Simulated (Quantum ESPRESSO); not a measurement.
LiH (Fm-3m): zone-centre phonons. Symmetry: Fm-3m, No. 225, cubic system. Conventional cell: a = 3.910 Å, b = 3.910 Å, c = 3.910 Å, α = 90.00°, β = 90.00°, γ = 90.00°. Li has 6 H at 1.95 Å nearest. Nearest to H lie 6 Li at 1.95 Å. Farther neighbours are not listed. The calculation used DFT LDA, scalar-relativistic, plane waves, PseudoDojo norm-conserving pseudopotentials in Quantum ESPRESSO 7.5, with cutoff 74 Ry, 8×8×8 k-mesh, fixed occupations, response threshold 1.00e-18, field response on, q point (0, 0, 0) in one of its runs. The space group after relaxation is Fm-3m, the volume per atom is 7.47 Å³ and the gap on the k-mesh is 2.54 eV. The highest optical zone-centre mode (no LO-TO term) is 646.0 cm⁻¹. The highest mode moved by the LO-TO term is 1094 cm⁻¹. The mean high-frequency dielectric constant is 5.20, the largest Born charge in size (third of the trace) is 1.05 e and the mean static dielectric constant is 14.9. The imaginary optical modes at the zone centre (no q mesh in this session) are none. At the LDA level the optical modes of LiH (Fm-3m) at the zone centre (no LO-TO term) lie at 646 cm⁻¹. Along the directions run, the highest mode that the macroscopic field moves lies at 1094 cm⁻¹. The database entry behind the starting cell differs from later determinations by our own check (the deuteride, about 0.2 % short). Left out of this account: PBE with PseudoDojo NC, since it is gradient-corrected and no frozen-mode check or second program bears its response out; PBEsol with PseudoDojo NC, since it is gradient-corrected and no frozen-mode check or second program bears its response out. What is said of the levels holds for those shown. These are harmonic frequencies at zero temperature: anharmonic shifts and linewidths and thermal expansion are left out.

```xyz
2
Lattice="0.0000 1.9548 1.9548 1.9548 0.0000 1.9548 1.9548 1.9548 0.0000" Properties=species:S:1:pos:R:3 pbc="T T T"
Li    0.0000    0.0000    0.0000
H     1.9548    1.9548    1.9548
```

Measured cost of this study's runs, whether or not they are used above (LDA, LiH, 2 atoms, k-mesh 8×8×8), on shared hosts:

| program | run | cutoff | hardware | runs | wall time |
| --- | --- | --- | --- | --- | --- |
| Quantum ESPRESSO's pw.x | SCF | 74 Ry | 4 MPI ranks of Intel Xeon at 2.50GHz (Skylake/Cascade Lake) | 2 | 2.6 to 4.4 s each |
| Quantum ESPRESSO's pw.x | cell relaxation | 89 Ry | 4 MPI ranks of Intel Xeon at 2.50GHz (Skylake/Cascade Lake) | 1 | 15 s |
| Quantum ESPRESSO's ph.x | phonons by linear response | 74 Ry | 4 MPI ranks of Intel Xeon at 2.50GHz (Skylake/Cascade Lake) | 1 | 28 s |
| Quantum ESPRESSO's dynmat.x | zone-centre modes, IR and Raman | 74 Ry | 1 thread of Intel Xeon at 2.50GHz (Skylake/Cascade Lake) | 2 | 1 to 1.3 s each |

Each time is that of one step. Some steps read the files of earlier runs, which need not all be listed here.

[Host names and launcher messages were left out of these logs when they were recorded.]

[Logs are printed without paths, hosts, clocks, repeated set-up lines and the standing remarks that a program may print on its own settings, such as how far it seeks lower states.]

[Hosts, paths, dates, database ids (printed as entryN), source tags and the programs' standing remarks are cut or masked in the printed files.]
